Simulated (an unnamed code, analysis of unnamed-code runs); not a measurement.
# AlN (P6_3mc): C_N, q = −1, part 2 of 2

Aim: the structure, spin and electronic states of C_N in AlN (P6_3mc) with charge −1. The model is a cell of 128 host atoms with 1 N taken out and 1 C put in.

unnamed code; plane-wave PAW DFT, LDA; relaxation and single points of a defect supercell at fixed charge in a uniform background.

So far: The structure; Geometry, LDA.

## Step 3: Single point

Level of this step: plane-wave PAW DFT, LDA; single point of a charged defect supercell on the structure relaxed with LDA (unnamed code).

This run also reports how far each state near the gap is spread.

qm1.point/input.yaml

```yaml
crystal:
  checkpoint: "../qm1.relax_smeared.run"
  host: checkpoint
total_charge: -1
basis:
  ecutwfc: 420
  xc_grid: 2
hamiltonian:
  xc: lda
kpoints:
  mp_grid: { grid: [1, 1, 1] }
scf:
  occupations: { method: fermi_dirac, width: 0.01 }
  max_iter: 100
output:
  forces: true
  eigenvalues: true
  charged_corrections:
    epsilon: [4.5, 4.5, 4.73]
    static_epsilon: [8.21, 8.21, 9.77]
    defect_position: [0.553083, 0.386417, 0.5]
  eigenstates: { localisation: true }
  populations: true
  band_densities: [{ bands: [v1, v1] }, { bands: [c1, c1] }]
  write_density: true
  write_potential: true
  volumetric_format: npy
  elf: true
checkpoint:
  write: "../qm1.point.run"
  compress: false
  write_wavefunctions: false
  write_every: 100000
```

The run is started by

```
$ dft run input.yaml --threads 4 --pin off --max-ram 7536MiB --backend cpu --events-out ev --progress --plain --runs-dir out
```

Numbers of over 12 decimals in the logs are rounded to 6 here.

What it wrote:

```text
[...]
crystal.checkpoint: the structure is that of <dir>, a `relax` run, at its step 6: its result, under lda at a charge of -1 e; 128 atoms read, 0 with a starting moment; no density is read with it (checkpoint.read); crystal.structure_sha256 for this input is
[...]
Crystal: 128 atoms, lattice volume = 1306.973 Å³
Basis set: ecut = 420 eV, 25531 PW (Γ), exchange–correlation on 200×200×160 points (8 copies of the dense FFT grid, shifted against one another)
Bands: 384, of which v1, the nominal top of the filled ones, is band 256 counted from 1 (255 counted from 0)
Symmetry: 1 space group operations
[...]
k-points: 1
[...]
SCF iter   1: F=—  HF=-56806.400348 eV  |F-HF|=—  |Δ(HF+E_count)|=         —  Δρ=1.07e-2  dr2=1.75e0  ethr=1.77e-3  ⟨swp⟩=6.0  Hψ=1753  notcnv=0  defer=46
[...]
SCF iter   8: F=-56805.840678 eV  HF=-56805.840678 eV  |F-HF|=8.52e-9  |Δ(HF+E_count)|=   1.04e-7  Δρ=1.24e-6  dr2=2.39e-8  ethr=1.95e-11  ⟨swp⟩=25.0  Hψ=3529  notcnv=0
SCF 1 converged in 8 iterations: F = -56805.840678 eV  dr2 = 2.39e-8
[...]
SCF converged after 8 iterations
Free energy (F): -56805.840678 eV
[...]
Internal energy: -56805.840678 eV  (E = F + TS)
E sigma→0 (E₀):  -56805.840678 eV
Fermi energy:    9.727592 eV
[...]
--- Forces (eV/Å), atoms counted from 1 ---
  atom   1  Al    -0.00005379     0.00096466     0.00007555
  atom   2  Al    -0.00141474     0.00055411    -0.00064041
  [... 5 atoms left out ...]
  atom   8  Al     0.00005710    -0.00069780     0.00075411
  [... 2 atoms left out ...]
  atom  11  N      0.00034708    -0.00147638    -0.00117404
  [... 8 atoms left out ...]
  atom  20  Al    -0.00047472     0.00048870     0.00165491
  [... 65 atoms left out ...]
  atom  86  Al     0.00013764    -0.00001184     0.00084785
  [... 2 atoms left out ...]
  atom  89  N     -0.00045162    -0.00061444    -0.00034742
  atom  90  N      0.00080147     0.00005347    -0.00043546
  [... 3 atoms left out ...]
  atom  94  C      0.00058946    -0.00131681    -0.00301326
  [... 18 atoms left out ...]
  atom 113  Al     0.00011157    -0.00047415     0.00228791
  [... 3 atoms left out ...]
  atom 117  Al     0.00176376     0.00100052     0.00192254
  [... 5 atoms left out ...]
  atom 123  N     -0.00104481    -0.00001490     0.00048039
  [... 5 atoms left out ...]
  max |Σ_I F_I| component: 3.53e-5 eV/Å
[...]
F Makov-Payne    = n/a  (the rows are of the electrons' constant alone; dft place-levels tells what screens the charge)
[...]
--- Band table (eV) ---
[...]
--- Löwdin populations: 128 sites ---
  site symbol       q [e]
     0     Al      1.9216
     1     Al      1.9211
  [... 5 atoms left out ...]
     7     Al      1.9762
  [... 2 atoms left out ...]
    10      N      6.0197
  [... 8 atoms left out ...]
    19     Al      1.9798
  [... 65 atoms left out ...]
    85     Al      1.9765
  [... 2 atoms left out ...]
    88      N      6.0194
    89      N      6.0198
  [... 3 atoms left out ...]
    93      C      5.2715
  [... 18 atoms left out ...]
   112     Al      1.9150
  [... 3 atoms left out ...]
   116     Al      1.9762
  [... 5 atoms left out ...]
   122      N      6.0232
  [... 5 atoms left out ...]
  spilling = 0.008171 (of n_electrons = 512.000000)
--- Band densities, each state counted as filled ---
  window                                       electrons  max residual (eV)  cut levels
  bands: [v1, v1]                               2.000000             1.0e-9           0
  bands: [c1, c1]                               2.000000             7.4e-5           0
```

It took 14 s on 4 threads of Intel Xeon Platinum 8488C (Sapphire Rapids), shared host; peak memory 1.9 GiB.

From eigenstates.tsv, first k-point; energies on the run's zero. The participation number counts the atoms that a state is spread over, of 128; bands count from 0.

| spin | band | energy (eV) | occupation | participation | largest share on | share |
| --- | --- | --- | --- | --- | --- | --- |
| both | 250 | 6.818 | 2.00 | 72.2 | N44 | 0.03 |
| both | 251 | 6.819 | 2.00 | 76.8 | N28 | 0.02 |
| both | 252 | 7.028 | 2.00 | 77.2 | N127 | 0.02 |
| both | 253 | 7.845 | 2.00 | 4.7 | C94 | 0.44 |
| both | 254 | 7.865 | 2.00 | 4.8 | C94 | 0.43 |
| both | 255 | 7.906 | 2.00 | 5.0 | C94 | 0.42 |
| both | 256 | 11.549 | 0.00 | 124.4 | N47 | 0.01 |
| both | 257 | 12.352 | 0.00 | 111.2 | Al33 | 0.01 |
| both | 258 | 12.357 | 0.00 | 109.4 | Al52 | 0.01 |
| both | 259 | 12.363 | 0.00 | 109.4 | Al98 | 0.02 |
| both | 260 | 12.372 | 0.00 | 107.6 | Al22 | 0.02 |

Under LDA at the zone centre alone, the highest filled state is spread over 5 of 128 atoms, and the lowest empty one, 3.64 eV above it, is spread over 124 of 128 atoms.

Löwdin populations of the atoms near the centre, and their excess over far atoms of the same element, which can also hold differences between inequivalent host sites (the log counts sites from 0):

| atom | distance from the centre (Å) | electrons | excess |
| --- | --- | --- | --- |
| C94 | 0.04 | 5.272 | - |
| Al20 | 1.86 | 1.980 | 0.057 |
| Al117 | 1.88 | 1.976 | 0.053 |
| Al8 | 1.88 | 1.976 | 0.053 |
| Al86 | 1.89 | 1.977 | 0.053 |
| Al113 | 2.98 | 1.915 | -0.008 |
| N90 | 3.07 | 6.020 | -0.001 |
| N11 | 3.08 | 6.020 | -0.001 |

Smooth density of the highest filled band in the ab plane at fractional z = 0.500, through the centre, with atoms of Al and N and C within 0.45 Å of it.

Values in Å⁻³, 13 rows by 16 columns, each cell a mean:
```
0.00 0.00 0.00 0.00 0.00 0.00 0.00 0.00 0.00 0.00 0.00 0.00 0.00 0.00 0.00 0.00
0.00 0.00 0.00 0.00 0.00 0.00 0.00 0.00 0.00 0.00 0.00 0.00 0.00 0.00 0.00 0.00
0.00 0.00 0.00 0.00 0.00 0.00 0.00 0.00 0.00 0.00 0.00 0.00 0.00 0.00 0.00 0.00
0.00 0.00 0.00 0.00 0.00 0.00 0.00 0.00 0.00 0.00 0.00 0.00 0.00 0.00 0.00 0.00
0.00 0.00 0.00 0.00 0.00 0.00 0.00 0.00 0.00 0.00 0.00 0.00 0.00 0.00 0.00 0.00
0.00 0.00 0.00 0.00 0.00 0.00 0.00 0.00 0.00 0.00 0.00 0.00 0.00 0.00 0.00 0.00
0.00 0.00 0.00 0.00 0.00 0.00 0.00 0.00 0.01 0.04 0.01 0.00 0.01 0.01 0.00 0.00
0.00 0.00 0.00 0.00 0.00 0.00 0.00 0.02 0.13 0.35 0.05 0.04 0.05 0.01 0.00 0.00
0.00 0.00 0.00 0.00 0.00 0.00 0.00 0.06 0.35 0.05 0.01 0.00 0.00 0.00 0.00 0.00
0.00 0.00 0.00 0.00 0.00 0.00 0.00 0.01 0.02 0.01 0.00 0.00 0.00 0.00 0.00 0.00
0.00 0.00 0.00 0.00 0.00 0.00 0.00 0.01 0.06 0.00 0.00 0.00 0.00 0.00 0.00 0.00
0.00 0.00 0.00 0.00 0.00 0.00 0.00 0.01 0.02 0.00 0.00 0.00 0.00 0.00 0.00 0.00
0.00 0.00 0.00 0.00 0.00 0.00 0.00 0.00 0.00 0.00 0.00 0.00 0.00 0.00 0.00 0.00
```
Columns run along a (14.6 Å), rows up along b (14.6 Å). Atoms in or near the plane, at fractional coordinates: Al at (0.21, 0.04), Al at (0.46, 0.29), Al at (0.17, 0.33), Al at (0.42, 0.08), N at (0.01, 0.18), N at (0.26, 0.43), N at (0.05, 0.39), N at (0.30, 0.14), Al at (0.21, 0.54), Al at (0.46, 0.79), Al at (0.17, 0.83), Al at (0.42, 0.58), N at (0.01, 0.68), N at (0.26, 0.93) and more.

Smooth density of the lowest empty band in the ab plane at fractional z = 0.500, through the centre, with atoms of Al and N and C within 0.45 Å of it.

Ten steps, logarithmic in the rise over the least value, from '0' (0.01 × 1e-2 Å⁻³) to '9' (1.98 × 1e-2 Å⁻³), each cell a mean:
```
54433444236651345444443334443257632454445
14652243279972355554236642341589952555553
58984133157742456553379973232367523566542
36652222333344555553257741222333344555542
22234433456665544322222234323555555444322
23345544456665544432222344444556655454422
66424555555544444423675234444555443455424
99625666542576323316998325555432675234348
76335666534899613314665145665416998424326
33445555532676322223323445555424675222233
55554444322233454344544444443333223333345
66554443222334555444443333333223333444445
44333444146642444432211001232146641344445
25763233279972345431035541010379961345543
58995133157641454430256653000246632455541
36762122233334444420245541011344344445542
33233333455555444311000001123566655444322
33344444456665555431100123344566665555422
66324444455444455531454134555555444455424
99614555542466324415897235665432665234248
76335665524899623315775146666426998423226
33445555423676312211222445565424675122223
66554433222323443334455544443323223433345
66654443222334554444555544443222334544455
```
Columns run along a (14.6 Å), rows up along b (14.6 Å). Atoms in or near the plane, at fractional coordinates: Al at (0.21, 0.04), Al at (0.46, 0.29), Al at (0.17, 0.33), Al at (0.42, 0.08), N at (0.01, 0.18), N at (0.26, 0.43), N at (0.05, 0.39), N at (0.30, 0.14), Al at (0.21, 0.54), Al at (0.46, 0.79), Al at (0.17, 0.83), Al at (0.42, 0.58), N at (0.01, 0.68), N at (0.26, 0.93) and more.

ELF in the ab plane at fractional z = 0.500, through the centre, with atoms of Al and N and C within 0.45 Å of it. It is the smooth field of the valence electrons, not physical close to the nuclei.

Values, 13 rows by 16 columns, each cell a mean:
```
0.50 0.46 0.18 0.70 0.62 0.43 0.07 0.10 0.49 0.46 0.18 0.71 0.61 0.44 0.07 0.10
0.66 0.70 0.30 0.63 0.62 0.29 0.08 0.35 0.66 0.70 0.30 0.63 0.62 0.29 0.08 0.35
0.45 0.36 0.07 0.11 0.08 0.06 0.11 0.08 0.45 0.35 0.07 0.11 0.08 0.06 0.11 0.08
0.66 0.33 0.09 0.09 0.33 0.31 0.13 0.60 0.66 0.33 0.09 0.09 0.33 0.29 0.13 0.60
0.61 0.41 0.06 0.30 0.64 0.67 0.33 0.72 0.62 0.41 0.06 0.30 0.64 0.68 0.33 0.73
0.18 0.06 0.12 0.15 0.59 0.54 0.08 0.15 0.18 0.06 0.11 0.19 0.61 0.55 0.07 0.16
0.18 0.17 0.10 0.42 0.59 0.23 0.10 0.10 0.29 0.28 0.12 0.40 0.59 0.25 0.10 0.10
0.64 0.64 0.31 0.74 0.57 0.50 0.06 0.32 0.63 0.62 0.39 0.71 0.57 0.54 0.06 0.21
0.71 0.68 0.14 0.29 0.34 0.10 0.11 0.31 0.72 0.73 0.17 0.28 0.35 0.10 0.11 0.24
0.45 0.17 0.10 0.11 0.09 0.09 0.10 0.25 0.44 0.19 0.10 0.11 0.09 0.09 0.09 0.24
0.57 0.50 0.06 0.15 0.61 0.58 0.24 0.73 0.58 0.50 0.06 0.14 0.61 0.59 0.25 0.73
0.51 0.18 0.09 0.33 0.70 0.72 0.22 0.49 0.54 0.18 0.09 0.32 0.70 0.72 0.23 0.47
0.06 0.07 0.10 0.10 0.39 0.22 0.08 0.10 0.06 0.07 0.10 0.10 0.39 0.22 0.08 0.11
```
Columns run along a (14.6 Å), rows up along b (14.6 Å). Atoms in or near the plane, at fractional coordinates: Al at (0.21, 0.04), Al at (0.46, 0.29), Al at (0.17, 0.33), Al at (0.42, 0.08), N at (0.01, 0.18), N at (0.26, 0.43), N at (0.05, 0.39), N at (0.30, 0.14), Al at (0.21, 0.54), Al at (0.46, 0.79), Al at (0.17, 0.83), Al at (0.42, 0.58), N at (0.01, 0.68), N at (0.26, 0.93) and more.

From the caveats of place-levels on the LDA run of this state at the zone centre alone, each cut to its opening words:

- charge −1: it parts from the run at its places by a charge that spreads by about 1.4 Å along one vector (1.1 Å or more is wide), by its potential at epsilon [4.5, 4.5, [...]
- charge −1: its only k-point is the zone centre, where a defect's energies can be off by tenths of an eV or more

## Step 4: What came out

```json
{"charge": "−1", "total moment": "none, the run has no spin polarisation", "energy gained in the first finished relaxation of this state as set up": "3.50 eV, from the randomly displaced start", "largest displacement from the ideal sites": "0.07 Å", "neighbours of C94": "Al 1.87, Al 1.87, Al 1.87, Al 1.90, Al 2.95, N 3.07, N 3.07, N 3.07, N 3.11, N 3.11, N 3.11, N 3.12, N 3.12, N 3.12 Å", "move of C94 off its site": "0.04 Å", "highest filled state at the first k-point": "spread over 5 of 128 atoms", "lowest empty state at the first k-point": "3.64 eV above it, spread over 124 of 128 atoms"}
```

At charge −1 the cell relaxes by 3.50 eV from its start (a figure that depends in part on that start) in its first finished relaxation; after the last one (LDA) atoms stand up to 0.07 Å from the ideal sites; at the first k-point the highest filled state is spread over 5 of 128 atoms and the lowest empty one lies 3.64 eV above it. place-levels (LDA) holds charge −1 at 0 μB, and puts (0/−1) at 0.94 eV above the valence top, with a gap of 4.42 eV. The energy fell by 3.503 eV from the randomly displaced start; against the sites as typed, Al113 ends farthest off, by 0.07 Å, once the mean shift is taken out. Against a neutral run at the same places, place-levels reads the difference in charge as wide (1.35 Å where it is widest against the cell, wide from 1.07 Å); the carrier so read can be that of either run. What this leaves open: sampling at the zone centre alone can move energies of charged and open-shell states by tenths of an eV or more in cells of this size; LDA makes the gap too small and tends to spread out bound carriers.

[Logs are printed without paths, hosts, clocks, repeated set-up lines and the standing remarks that a program may print on its own settings, such as how far it seeks lower states.]

[Hosts, paths, dates, database ids (printed as entryN), source tags and the programs' standing remarks are cut or masked in the printed files.]

[A defect's name tells the site on which it was built; relaxed atoms can leave that site.]

[For some hosts the program warned that the k-mesh of the response run may be too coarse for force constants and the static dielectric constant; such warnings are not shown here.]
